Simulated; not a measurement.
# FeBiO3: parallel and opposed starts

Aim: find out whether FeBiO3 carries moments, and which collinear order costs least.

Program: an electronic-structure code. Level of theory: PBEsol with U = 4.5 eV on Fe d; plane-wave spin-polarised DFT, collinear, default PAW files, self-consistent single point. Results are calculated unless marked as measured.

Most raw output is cut from this account.

**1. The structure**

It takes space group R-3m (No. 166, trigonal). The conventional cell has a = 5.569 Å, b = 5.569 Å, c = 6.893 Å, α = 90.00°, β = 90.00°, γ = 120.00°. Nearest to Fe lie 6 O at 1.98 Å. Bi has 12 O at 2.78 to 2.80 Å nearest. O has 2 Fe at 1.98 Å and 4 Bi at 2.78 to 2.80 Å nearest. Farther neighbours and most contacts between anions are not listed.

As a file:

```cif
data_structure
_symmetry_space_group_name_H-M 'P 1'
_symmetry_Int_Tables_number 1
_cell_length_a 3.9520
_cell_length_b 3.9520
_cell_length_c 3.9520
_cell_angle_alpha 89.600
_cell_angle_beta 89.600
_cell_angle_gamma 89.600
_cell_volume 61.72
loop_
_atom_site_label
_atom_site_type_symbol
_atom_site_fract_x
_atom_site_fract_y
_atom_site_fract_z
_atom_site_occupancy
Fe1 Fe 0.50000 0.50000 0.50000 1
Bi2 Bi 0.00000 0.00000 0.00000 1
O3 O 0.00000 0.50000 0.50000 1
O4 O 0.50000 0.00000 0.50000 1
O5 O 0.50000 0.50000 0.00000 1
```

**2. Order 1, typed as ferro +**

A self-consistent run from these starting moments shows which magnetic state they lead to.

All moments start parallel, the simplest order.

input.yaml reads:

```yaml
crystal:
  lattice:
    - [2.7847143978, 1.6077556072, 2.2975621059]
    - [-2.7847143978, 1.6077556072, 2.2975621059]
    - [0.0, -3.2155112143, 2.2975621059]
  atoms:
    - { symbol: Fe, position: [0.5, 0.5, 0.5], spin: 4.0 }
    - { symbol: Bi, position: [0.0, 0.0, 0.0] }
    - { symbol: O, position: [0.0, 0.5, 0.5] }
    - { symbol: O, position: [0.5, 0.0, 0.5] }
    - { symbol: O, position: [0.5, 0.5, 0.0] }
magnetization:
  spin_polarized: true
kpoints:
  mp_grid: { grid: [6, 6, 6] }
hamiltonian:
  xc: pbesol
  hubbard:
    sites: [{ species: Fe, l: d, u_eff: 4.5 }]
    projectors: ortho-atomic
scf:
  occupations: { method: fermi_dirac, width: 0.05 }
checkpoint:
  write: ground.run
  compress: false
  write_wavefunctions: false
  write_every: 100000
```

The run is started by

```bash
$ dft run input.yaml --threads 8 --pin off --max-ram 15360MiB --backend cpu --events-out ev --progress --plain --runs-dir out
```

Run time: 2.5 s. Hardware: 8 threads of Arm Neoverse V2, shared host; peak memory 0.46 GiB.

Site moment by atom:

```
atom  site moment (μB)
 Fe1              3.94
 Bi2              0.01
  O3              0.19
  O4              0.19
  O5              0.19
```

The run ends ferromagnetic, with moments up to 3.94 μB.

**3. Start 2: antiferro q=(1/2,1/2,1/2) +−**

Wavevectors q are in fractions of the reciprocal vectors of the first cell as typed.

Opposed moments come next; the k mesh has the same density, so that energies compare.

To compare like with like, the orbital state of the lowest run so far is carried over.

This order needs a doubled cell of 10 atoms.

input.yaml reads:

```yaml
crystal:
  lattice:
    - [5.5694287956, 3.2155112144, 4.5951242118]
    - [0.0, 3.2155112144, 4.5951242118]
    - [2.7847143978, -1.6077556071, 4.5951242118]
  atoms:
    - { symbol: Fe, position: [0.75, 0.5, 0.5], spin: 4.0 }
    - { symbol: Fe, position: [0.25, 0.5, 0.5], spin: -4.0 }
    - { symbol: Bi, position: [0.0, 0.0, 0.0] }
    - { symbol: Bi, position: [0.5, 0.0, 0.0] }
    - { symbol: O, position: [0.5, 0.5, 0.5] }
    - { symbol: O, position: [0.0, 0.5, 0.5] }
    - { symbol: O, position: [0.0, 0.0, 0.5] }
    - { symbol: O, position: [0.5, 0.0, 0.5] }
    - { symbol: O, position: [0.0, 0.5, 0.0] }
    - { symbol: O, position: [0.5, 0.5, 0.0] }
magnetization:
  spin_polarized: true
kpoints:
  mp_grid: { grid: [3, 6, 6] }
hamiltonian:
  xc: pbesol
  hubbard:
    occupation_matrices:
      a0_more:
        matrix:
          - [0.9974, 0.0, 0.0, 0.0, 0.0]
          - [0.0, 0.9926, 0.0, 0.0, 0.0035]
          - [0.0, 0.0, 0.9926, 0.0035, 0.0]
          - [0.0, 0.0, 0.0035, 0.9951, 0.0]
          - [0.0, 0.0035, 0.0, 0.0, 0.9951]
      a0_less:
        matrix:
          - [0.1091, 0.0, 0.0, 0.0, 0.0]
          - [0.0, 0.2292, 0.0, 0.0, -0.0841]
          - [0.0, 0.0, 0.2292, -0.0841, 0.0]
          - [0.0, 0.0, -0.0841, 0.1679, 0.0]
          - [0.0, -0.0841, 0.0, 0.0, 0.1679]
    sites:
      - { site: 0, l: d, u_eff: 4.5, starting_ns: [{ spin: up, occupation_matrix: a0_more }, { spin: down, occupation_matrix: a0_less }] }
      - { site: 1, l: d, u_eff: 4.5, starting_ns: [{ spin: up, occupation_matrix: a0_less }, { spin: down, occupation_matrix: a0_more }] }
    projectors: ortho-atomic
scf:
  occupations: { method: fermi_dirac, width: 0.05 }
  lower_state_search: "off"
checkpoint:
  write: ground.run
  compress: false
  write_wavefunctions: false
  write_every: 100000
```

Wall time 2.1 s (8 threads); peak memory 0.79 GiB; 13 s of CPU time.

Site moment by atom:

| atom | site moment (μB) |
| --- | --- |
| Fe1 | 3.80 |
| Fe2 | -3.80 |
| Bi3 | 0.00 |
| Bi4 | 0.00 |
| O5 | 0.00 |
| O6 | 0.00 |
| O7 | 0.00 |
| O8 | 0.00 |
| O9 | 0.00 |
| O10 | 0.00 |

The run ends antiferromagnetic, with moments up to 3.80 μB, 68.9 meV an atom below the first run in free energy.

**4. Start 3: antiferro q=(0,1/2,1/2) +−**

The density is converged from the given moments; the state reached depends on that start.

The shells start from the occupation matrices of the lowest run so far, in the hope that the orders share one orbital state.

This order needs a doubled cell of 10 atoms.

This run holds the same structure in another cell (a 7.904 → 3.952 Å, b 5.608 → 7.904 Å, α 59.5 → 44.8°, β 44.8 → 89.4°, γ 44.8 → 89.6°).

input.yaml reads:

```yaml
crystal:
  lattice:
    - [2.7847143978, 1.6077556072, 2.2975621059]
    - [-5.5694287956, 3.2155112144, 4.5951242118]
    - [-2.7847143978, -1.6077556071, 4.5951242118]
  atoms:
    - { symbol: Fe, position: [0.5, 0.0, 0.5], spin: 4.0 }
    - { symbol: Fe, position: [0.5, 0.5, 0.5], spin: -4.0 }
    - { symbol: Bi, position: [0.0, 0.0, 0.0] }
    - { symbol: Bi, position: [0.0, 0.5, 0.0] }
    - { symbol: O, position: [0.0, 0.0, 0.5] }
    - { symbol: O, position: [0.0, 0.5, 0.5] }
    - { symbol: O, position: [0.5, 0.75, 0.5] }
    - { symbol: O, position: [0.5, 0.25, 0.5] }
    - { symbol: O, position: [0.5, 0.25, 0.0] }
    - { symbol: O, position: [0.5, 0.75, 0.0] }
magnetization:
  spin_polarized: true
kpoints:
  mp_grid: { grid: [6, 3, 6] }
hamiltonian:
  xc: pbesol
  hubbard:
    occupation_matrices:
      a0_more:
        matrix:
          - [0.9969, 0.0, 0.0, 0.0, 0.0]
          - [0.0, 0.989, 0.0, 0.0, 0.0056]
          - [0.0, 0.0, 0.989, 0.0056, 0.0]
          - [0.0, 0.0, 0.0056, 0.9931, 0.0]
          - [0.0, 0.0056, 0.0, 0.0, 0.9931]
      a0_less:
        matrix:
          - [0.0971, 0.0, 0.0, 0.0, 0.0]
          - [0.0, 0.2667, 0.0, 0.0, -0.1189]
          - [0.0, 0.0, 0.2667, -0.1189, 0.0]
          - [0.0, 0.0, -0.1189, 0.1802, 0.0]
          - [0.0, -0.1189, 0.0, 0.0, 0.1802]
    sites:
      - { site: 0, l: d, u_eff: 4.5, starting_ns: [{ spin: up, occupation_matrix: a0_more }, { spin: down, occupation_matrix: a0_less }] }
      - { site: 1, l: d, u_eff: 4.5, starting_ns: [{ spin: up, occupation_matrix: a0_less }, { spin: down, occupation_matrix: a0_more }] }
    projectors: ortho-atomic
scf:
  occupations: { method: fermi_dirac, width: 0.05 }
  lower_state_search: "off"
checkpoint:
  write: ground.run
  compress: false
  write_wavefunctions: false
  write_every: 100000
```

Run time: 4.5 s. Hardware: 8 threads; peak memory 0.99 GiB.

Site moment by atom:

```csv
atom,site moment (μB)
Fe1,3.83
Fe2,-3.83
Bi3,0.00
Bi4,0.00
O5,0.14
O6,-0.14
O7,0.00
O8,0.00
O9,0.00
O10,0.00
```

The run ends antiferromagnetic, with moments up to 3.83 μB, 49.4 meV an atom below the first run in free energy.

**5. Run 4 (antiferro q=(0,0,1/2) +−)**

To compare like with like, the orbital state of the lowest run so far is carried over.

The cell is doubled to 10 atoms to hold this order.

This run holds the same structure in another cell (b 7.904 → 3.952 Å, c 5.608 → 7.904 Å, α 44.8 → 89.6°).

input.yaml, the sections that differ from step 4:

```yaml
crystal:
  lattice:
    - [2.7847143978, 1.6077556072, 2.2975621059]
    - [-2.7847143978, 1.6077556072, 2.2975621059]
    - [0.0, -6.4310224286, 4.5951242118]
  atoms:
    - { symbol: Fe, position: [0.5, 0.5, 0.25], spin: 4.0 }
    - { symbol: Fe, position: [0.5, 0.5, 0.75], spin: -4.0 }
    - { symbol: Bi, position: [0.0, 0.0, 0.0] }
    - { symbol: Bi, position: [0.0, 0.0, 0.5] }
    - { symbol: O, position: [0.0, 0.5, 0.25] }
    - { symbol: O, position: [0.0, 0.5, 0.75] }
    - { symbol: O, position: [0.5, 0.0, 0.25] }
    - { symbol: O, position: [0.5, 0.0, 0.75] }
    - { symbol: O, position: [0.5, 0.5, 0.0] }
    - { symbol: O, position: [0.5, 0.5, 0.5] }
kpoints:
  mp_grid: { grid: [6, 6, 3] }
# magnetization, hamiltonian, scf, checkpoint: as in step 4
```

Run time: 4.1 s. Hardware: 8 threads; peak memory 0.91 GiB.

The run ends antiferromagnetic, with moments up to 3.88 μB, 28.3 meV an atom below the first run in free energy.

**6. Order 5, typed as ferro +**

An open shell under U can end in several orbital states, so this order is run again from the occupation matrices of the lowest run so far.

input.yaml reads:

```yaml
crystal:
  lattice:
    - [2.7847143978, 1.6077556072, 2.2975621059]
    - [-2.7847143978, 1.6077556072, 2.2975621059]
    - [0.0, -3.2155112143, 2.2975621059]
  atoms:
    - { symbol: Fe, position: [0.5, 0.5, 0.5], spin: 4.0 }
    - { symbol: Bi, position: [0.0, 0.0, 0.0] }
    - { symbol: O, position: [0.0, 0.5, 0.5] }
    - { symbol: O, position: [0.5, 0.0, 0.5] }
    - { symbol: O, position: [0.5, 0.5, 0.0] }
magnetization:
  spin_polarized: true
kpoints:
  mp_grid: { grid: [6, 6, 6] }
hamiltonian:
  xc: pbesol
  hubbard:
    occupation_matrices:
      a0_more:
        matrix:
          - [0.9969, 0.0, 0.0, 0.0, 0.0]
          - [0.0, 0.989, 0.0, 0.0, 0.0056]
          - [0.0, 0.0, 0.989, 0.0056, 0.0]
          - [0.0, 0.0, 0.0056, 0.9931, 0.0]
          - [0.0, 0.0056, 0.0, 0.0, 0.9931]
      a0_less:
        matrix:
          - [0.0971, 0.0, 0.0, 0.0, 0.0]
          - [0.0, 0.2667, 0.0, 0.0, -0.1189]
          - [0.0, 0.0, 0.2667, -0.1189, 0.0]
          - [0.0, 0.0, -0.1189, 0.1802, 0.0]
          - [0.0, -0.1189, 0.0, 0.0, 0.1802]
    sites:
      - { site: 0, l: d, u_eff: 4.5, starting_ns: [{ spin: up, occupation_matrix: a0_more }, { spin: down, occupation_matrix: a0_less }] }
    projectors: ortho-atomic
scf:
  occupations: { method: fermi_dirac, width: 0.05 }
  lower_state_search: "off"
checkpoint:
  write: ground.run
  compress: false
  write_wavefunctions: false
  write_every: 100000
```

Wall time 1.9 s (8 threads); peak memory 0.46 GiB; 11 s of CPU time.

The run ends ferromagnetic, with moments up to 3.94 μB.

It ends on the same state as the earlier run of this order.

**7. The states side by side**

Lowest of the starts tried; no proof of the ground state. Ranking, by row:

| typed order | final state | order kept | energy over the lowest (meV an atom) | energy (meV a magnetic atom) | largest moment (μB) | net moment (μB a cell) | atoms |
| --- | --- | --- | --- | --- | --- | --- | --- |
| antiferro q=(1/2,1/2,1/2) +- | antiferromagnetic | yes | 0 | 0 | 3.8 | 0 | 10 |
| antiferro q=(0,1/2,1/2) +- | antiferromagnetic | yes | 19.49 | 97.47 | 3.831 | 0 | 10 |
| antiferro q=(0,0,1/2) +- | antiferromagnetic | yes | 40.55 | 202.8 | 3.88 | 0 | 10 |
| ferro + | ferromagnetic | yes | 68.9 | 344.5 | 3.935 | 4.949 | 5 |

**8. Check by the couplings**

Couplings from a run on the lowest state (constrained moments), the nearest shells, then any above a tenth of the largest J:

| pair | distance (Å) | mean J (meV) | range within the shell (meV) |
| --- | --- | --- | --- |
| Fe–Fe | 3.95 | -19.2 | 0 |
| Fe–Fe | 5.57 | 0.0915 | 0 |
| Fe–Fe | 5.61 | 0.103 | 0 |
| Fe–Fe | 6.83 | 0.0282 | 0 |
| Fe–Fe | 6.89 | 0.0171 | 0 |
| Fe–Fe | 7.90 | 0.712 | 0 |
| Fe–Fe | 8.81 | -0.0846 | 0 |
| Fe–Fe | 8.86 | -0.0820 | 0 |

With E = −Σ J e·e over ordered pairs, summed pair by pair out to 11.82 Å, the orders cost (meV a magnetic atom):

```csv
typed order,self-consistent,from the couplings
"antiferro q=(1/2,1/2,1/2) +-",0.0,0.0
"antiferro q=(0,1/2,1/2) +-",97.5,79.1
"antiferro q=(0,0,1/2) +-",202.8,157.6
ferro +,344.5,233.9
```

**9. Summary of results**

```
lowest state found                : antiferromagnetic (typed antiferro q=(1/2,1/2,1/2) +−)
largest site moment in that state : 3.80 μB
net moment a cell in that state   : 0 μB
next state                        : antiferromagnetic, 97.5 meV a magnetic atom higher
```

Of the runs that finished, the antiferromagnetic state from the start «antiferro q=(1/2,1/2,1/2) +−» lies lowest, with moments up to 3.80 μB, 97 meV a magnetic atom below the next, another antiferromagnetic state. The moments on Fe change by no more than 4 % between the orders, so they keep their size. The couplings rank the orders as the self-consistent runs do; the largest miss is 111 meV, on an order at 344 meV.

Caveats: Only free energies at a smearing of 0.05 eV are compared; with states at the Fermi level the differences shift at zero width. Only 4 distinct collinear end states were compared; further patterns, canted and longer-period orders are not in the ranking. The cell is a database entry; whether it is the phase that this substance takes at low temperature was not checked, so the results belong to this structure alone. The program's own search for lower states was off in the run that this rests on.

[Logs and program files are shortened in this print: banners, set-up blocks, solver, clock and traceback lines can be left out without a mark of their own.]

[Logs are printed without paths, hosts, clocks, repeated set-up lines and the standing remarks that a program may print on its own settings, such as how far it seeks lower states.]

[Hosts, paths, dates, database ids (printed as entryN), source tags and the programs' standing remarks are cut or masked in the printed files.]

[Where a cell is said to come from a database of computed structures, the database is the Materials Project.]
